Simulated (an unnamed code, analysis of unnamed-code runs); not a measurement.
# MgH2 (P4_2/mnm): V_H, q = +1, part 2 of 2

Wanted: the geometry of V_H at charge +1 in MgH2 (P4_2/mnm), and the states that it brings. We take a cell of 72 host atoms with 1 H taken out.

unnamed code; plane-wave PAW DFT, PBE; relaxation and single points of a defect supercell at fixed charge in a uniform background.

So far: The starting structure; Relaxation, PBE.

### Step 3. Levels and charges at this geometry

Level of this step: plane-wave PAW DFT, PBE; single point of a charged defect supercell on the structure relaxed with PBE (unnamed code).

This run also reports how far each state near the gap is spread.

The input, qp1.point/input.yaml:

```yaml
crystal:
  checkpoint: "../qp1.relax_smeared.run"
  host: checkpoint
total_charge: 1
basis:
  ecutwfc: 420
  xc_grid: 2
hamiltonian:
  xc: pbe
kpoints:
  mp_grid: { grid: [1, 1, 1] }
scf:
  occupations: { method: fermi_dirac, width: 0.01 }
  max_iter: 60
output:
  forces: true
  eigenvalues: true
  charged_corrections:
    epsilon: [4.16, 4.16, 4.21]
    static_epsilon: [11.89, 11.89, 8.5]
    defect_position: [0.402172, 0.597828, 0.5]
  eigenstates: { localisation: true }
  populations: true
  band_densities: [{ bands: [v1, v1] }, { bands: [c1, c1] }]
  write_density: true
  write_potential: true
  volumetric_format: npy
  elf: true
checkpoint:
  read: "../qp1.relax_smeared.run"
  write: "../qp1.point.run"
  compress: false
  write_wavefunctions: false
  write_every: 100000
```

Launch:

```
dft run input.yaml --threads 4 --pin off --max-ram 7536MiB --backend cpu --events-out ev --progress --plain --runs-dir out
```

Numbers of over 12 decimals in the logs are rounded to 6 here.

Output:

```text
[...]
crystal.checkpoint: the structure is that of <dir>, a `relax` run, at its step 5: its result, under pbe at a charge of 1 e; 71 atoms read, 0 with a starting moment; crystal.structure_sha256 for this input is
[...]
Crystal: 71 atoms, lattice volume = 737.467 Å³
Basis set: ecut = 420 eV, 14371 PW (Γ), exchange–correlation on 128×128×128 points (8 copies of the dense FFT grid, shifted against one another)
Bands: 214, of which v1, the nominal top of the filled ones, is band 143 counted from 1 (142 counted from 0)
Symmetry: 1 space group operations
[...]
k-points: 1
[...]
SCF iter   1: F=—  HF=-46932.571051 eV  |F-HF|=—  |Δ(HF+E_count)|=         —  Δρ=5.51e-7  dr2=3.61e-9  ethr=3.99e-12  ⟨swp⟩=4.0  Hψ=503  notcnv=0
[...]
SCF iter   2: F=-46932.571051 eV  HF=-46932.571051 eV  |F-HF|=2.94e-9  |Δ(HF+E_count)|=   3.57e-9  Δρ=3.72e-7  dr2=1.76e-9  ethr=1.26e-12  ⟨swp⟩=7.0  Hψ=893  notcnv=0
SCF 1 converged in 2 iterations: F = -46932.571051 eV  dr2 = 1.76e-9
[...]
SCF converged after 2 iterations
Free energy (F): -46932.571051 eV
[...]
Internal energy: -46932.571051 eV  (E = F + TS)
E sigma→0 (E₀):  -46932.571051 eV
Fermi energy:    3.462093 eV
[...]
--- Forces (eV/Å), atoms counted from 1 ---
  atom   1  Mg     0.00023444    -0.00159477    -0.00092740
  atom   2  Mg     0.00238859    -0.00249430     0.00021854
  [... 22 atoms left out ...]
  atom  25  Mg     0.00430235    -0.00573286     0.00050470
  [... 1 atom left out ...]
  atom  27  H     -0.00082509    -0.00093472     0.00062556
  atom  28  H      0.00157182     0.00047529     0.00146200
  [... 3 atoms left out ...]
  atom  32  H     -0.00079511    -0.00275111    -0.00166045
  [... 1 atom left out ...]
  atom  34  H      0.00069995     0.00158837    -0.00036052
  [... 12 atoms left out ...]
  atom  47  H     -0.00279775     0.00365182     0.00141012
  [... 13 atoms left out ...]
  atom  61  Mg    -0.00047621     0.00066765    -0.00221926
  [... 2 atoms left out ...]
  atom  64  H      0.00186545    -0.00148717    -0.00170492
  [... 2 atoms left out ...]
  atom  67  Mg     0.00096175    -0.00130447     0.00245509
  [... 2 atoms left out ...]
  atom  70  H      0.00068625    -0.00120732     0.00153298
  [... 1 atom left out ...]
  max |Σ_I F_I| component: 2.81e-5 eV/Å
[...]
F Makov-Payne    = n/a  (the rows are of the electrons' constant alone; dft place-levels tells what screens the charge)
[...]
--- Band table (eV) ---
[...]
--- Löwdin populations: 71 sites ---
  site symbol       q [e]
     0     Mg      8.5486
     1     Mg      8.5450
  [... 22 atoms left out ...]
    24     Mg      8.5633
  [... 1 atom left out ...]
    26      H      1.6806
    27      H      1.6806
  [... 3 atoms left out ...]
    31      H      1.6806
  [... 1 atom left out ...]
    33      H      1.6805
  [... 12 atoms left out ...]
    46      H      1.6615
  [... 13 atoms left out ...]
    60     Mg      8.5682
  [... 2 atoms left out ...]
    63      H      1.6771
  [... 2 atoms left out ...]
    66     Mg      8.5682
  [... 2 atoms left out ...]
    69      H      1.6771
  [... 1 atom left out ...]
  spilling = 0.005941 (of n_electrons = 286.000000)
--- Band densities, each state counted as filled ---
  window                                       electrons  max residual (eV)  cut levels
  bands: [v1, v1]                               2.000000             1.9e-9           0
  bands: [c1, c1]                               2.000000             7.4e-5           0
```

Elapsed: 2.7 s, on 4 threads of Intel Xeon Platinum 8375C at 2.90GHz (Ice Lake), shared host; peak memory 0.98 GiB.

States next to the filling edge at the first k-point, on the run's own zero (eigenstates.tsv). The participation number counts the atoms that a state is spread over, of 71; bands count from 0.

```csv
spin,band,energy (eV),occupation,participation,largest share on,share
both,137,1.415,2.00,19.8,H33,0.08
both,138,1.420,2.00,14.2,H3,0.15
both,139,1.474,2.00,17.1,H32,0.08
both,140,1.496,2.00,17.0,H63,0.10
both,141,1.515,2.00,20.9,H12,0.08
both,142,1.517,2.00,17.4,H16,0.08
both,143,5.401,0.00,20.7,Mg67,0.10
both,144,6.578,0.00,58.0,H47,0.02
both,145,6.874,0.00,52.7,Mg2,0.04
both,146,6.879,0.00,33.3,H29,0.06
both,147,6.952,0.00,48.5,Mg30,0.05
```

Under PBE at the zone centre alone, the highest filled state is spread over 17 of 71 atoms, and the lowest empty one, 3.88 eV above it, is spread over 21 of 71 atoms.

Valence electrons by atom (Löwdin), nearest atoms first, with the excess over far atoms of the same element, which can also hold differences between inequivalent host sites (the log counts sites from 0):

```csv
atom,distance from the centre (Å),electrons,excess
Mg67,2.23,8.568,0.024
Mg61,2.23,8.568,0.024
Mg25,2.24,8.563,0.020
H47,2.40,1.662,-0.023
H34,2.67,1.681,-0.004
H27,2.67,1.681,-0.004
H32,2.67,1.681,-0.004
H28,2.67,1.681,-0.004
```

Smooth density of the highest filled band in the ab plane at fractional z = 0.500, through the centre, with atoms of Mg and H within 0.45 Å of it.

Ten steps, logarithmic in the rise over the least value, from '0' (-0.19 × 1e-3 Å⁻³) to '9' (5.93 × 1e-3 Å⁻³), each cell a mean:
```
3333333333333333333333333
3333333333333332333333333
3333333333333322333322333
3333333333333333333320233
3333333333333333347742333
3333333333333333369963333
3333333333333333358853333
3333333333333332234433333
3333333333333332233333233
3333333333333333333333223
3333333333333333333333333
3333333333333333333333333
3333333333333333333333333
3323333333333333333333333
3323333322333333333333333
3333333322333333333333333
3333367633333333333333333
3333489843333333333333333
3333479733333333333333333
3332245433333333333333333
3332133333233333333333333
3333333332233333333333333
3333333333333333333333333
3333333333333333333333333
```
Columns run along a (9.0 Å), rows up along b (9.0 Å). Atoms in or near the plane, at fractional coordinates: Mg at (0.25, 0.25), H at (0.40, 0.10), H at (0.09, 0.40), Mg at (0.23, 0.77), H at (0.09, 0.91), Mg at (0.75, 0.25), H at (0.90, 0.10), H at (0.59, 0.41), Mg at (0.75, 0.75), H at (0.90, 0.60), H at (0.60, 0.91).

Smooth density of the lowest empty band in the ab plane at fractional z = 0.500, through the centre, with atoms of Mg and H within 0.45 Å of it.

Ten steps, logarithmic in the rise over the least value, from '_' (-0.002 Å⁻³) to '@' (0.094 Å⁻³), each cell a mean:
```
::::::::::::::::::::::::::::::----::::::::::::::::
::::::::::::::::::::::::::::--====--::::::::::::::
::::::::::::::::::::--::::::--====--::::::::--::::
::::::::::--::::--====----::::------::::::::--::::
::::::::--++++==++**++++==--::::::::::::::::::::::
::::::::--++__**######****++--::::::--..::::::::::
::::::::--==++##%%%%%%####**++--::::::::::::----::
::::::::==++##%%@@@@@@%%%%##**==--::::::::--------
--::::--==**##%%@@@@@@@@@@%%##++--::::::::==++++==
--::::--==**##%%@@@@@@@@@@%%##++--::::::::==****==
--::::--==++##%%%%@@@@@@@@%%##++--::::::::--++++==
::::::::--==**##%%@@@@@@@@%%**--::::--::::::------
::::::::::--++**##%%%%%%%%**----======--::::::::::
::--==--::::==++****####**--**####**++==--::::::::
::--++==::::::--==++++==----##%%%%##**==--::::::::
::--==----::::::::----::::==**%%%%##**==--::::::::
::::----::::::::::::::::--==**####**====--::::::::
::::::::::::::::::::::::--==++++**++--==------::::
::::::::::::..::::::::::::----====--======------::
::::::::::::::::::::--::::::::------::--========::
::::::::::::::::--==++==::::::::::::----==++**++--
::::::--::::::--==****++--::::::::::::--==++**++--
::::::::::::::::--++++==--::::::::::::::--======::
::::::::::::::::::--------::::::::::::::::::::::::
```
Columns run along a (9.0 Å), rows up along b (9.0 Å). Atoms in or near the plane, at fractional coordinates: Mg at (0.25, 0.25), H at (0.40, 0.10), H at (0.09, 0.40), Mg at (0.23, 0.77), H at (0.09, 0.91), Mg at (0.75, 0.25), H at (0.90, 0.10), H at (0.59, 0.41), Mg at (0.75, 0.75), H at (0.90, 0.60), H at (0.60, 0.91).

Electrostatic potential energy in the ab plane at fractional z = 0.500, through the centre, with atoms of Mg and H within 0.45 Å of it. With pseudopotentials it is smooth inside the atoms' cores, unlike the true potential.

Ten even steps from '0' (-55 eV) to '9' (7 eV), each cell a mean:
```
9989999999999999999999999
9627999999999954899999999
9757888899999964899999999
9998745789999998987789999
9998300489999999852258999
9997300379999999730037999
9998622689999999840048999
9999877889999999875578999
9999999999999999998898679
9999999999999999999998249
9999999999999999999999889
9999999999999999999999999
9999999999999989999999999
9847999999999844899999999
9736999999999955899999999
9988877789999999987789999
9999731479999999862258999
9998600068999999830037999
9998610268999999840048999
9999865689999999875578999
9999988897699999998888679
9999999995279999999998249
9999999998799999999999889
9999999999999999999999999
```
Columns run along a (9.0 Å; values clipped at the 3rd and 97th percentile), rows up along b (9.0 Å). Atoms in or near the plane, at fractional coordinates: Mg at (0.25, 0.25), H at (0.40, 0.10), H at (0.09, 0.40), Mg at (0.23, 0.77), H at (0.09, 0.91), Mg at (0.75, 0.25), H at (0.90, 0.10), H at (0.59, 0.41), Mg at (0.75, 0.75), H at (0.90, 0.60), H at (0.60, 0.91).

From the caveats of place-levels on the PBE run of this state at the zone centre alone, each cut to its opening words:

- charge +1: its only k-point is the zone centre, where a defect's energies can be off by tenths of an eV or more
- charge +1: its displacements don't fall off away from the defect: farther atoms stand 0.051 Å off the host's places

### Step 4. Summary of results

| Quantity | Value |
| --- | --- |
| charge | +1 |
| total moment | none, the run has no spin polarisation |
| energy gained in the first finished relaxation of this state as set up | 1.27 eV, from the randomly displaced start |
| largest displacement from the ideal sites | 0.30 Å |
| atoms nearest to the centre | Mg 2.23, Mg 2.23, Mg 2.24, H 2.40, H 2.67, H 2.67, H 2.67, H 2.67, H 2.69, H 2.69, H 2.69, H 2.69 Å |
| correction by place-levels, image charge and alignment (PBE) | 0.18 eV |
| highest filled state at the first k-point | spread over 17 of 71 atoms |
| lowest empty state at the first k-point | 3.88 eV above it, spread over 21 of 71 atoms |

**Reading.** At charge +1 the cell relaxes by 1.27 eV from its start (a figure that depends in part on that start) in its first finished relaxation; after the last one (PBE) atoms stand up to 0.30 Å from the ideal sites; at the first k-point the highest filled state is spread over 17 of 71 atoms and the lowest empty one lies 3.88 eV above it. place-levels (PBE) holds charge +1 at 0 μB, and puts (+1/0) at 2.63 eV above the valence top, with a gap of 3.72 eV. The energy fell by 1.273 eV from the randomly displaced start; against the sites as typed, Mg25 ends farthest off, by 0.30 Å, once the mean shift is taken out. Against a neutral run at the same places, place-levels reads the difference in charge as narrow (1.24 Å where it is widest against the cell, wide from 1.56 Å); the carrier so read can be that of either run. Keep in mind: sampling at the zone centre alone can move energies of charged and open-shell states by tenths of an eV or more in cells of this size; PBE makes the gap too small and tends to spread out bound carriers.

[Logs are printed without paths, hosts, clocks, repeated set-up lines and the standing remarks that a program may print on its own settings, such as how far it seeks lower states.]

[Hosts, paths, dates, database ids (printed as entryN), source tags and the programs' standing remarks are cut or masked in the printed files.]

[A defect's name tells the site on which it was built; relaxed atoms can leave that site.]

[For some hosts the program warned that the k-mesh of the response run may be too coarse for force constants and the static dielectric constant; such warnings are not shown here.]
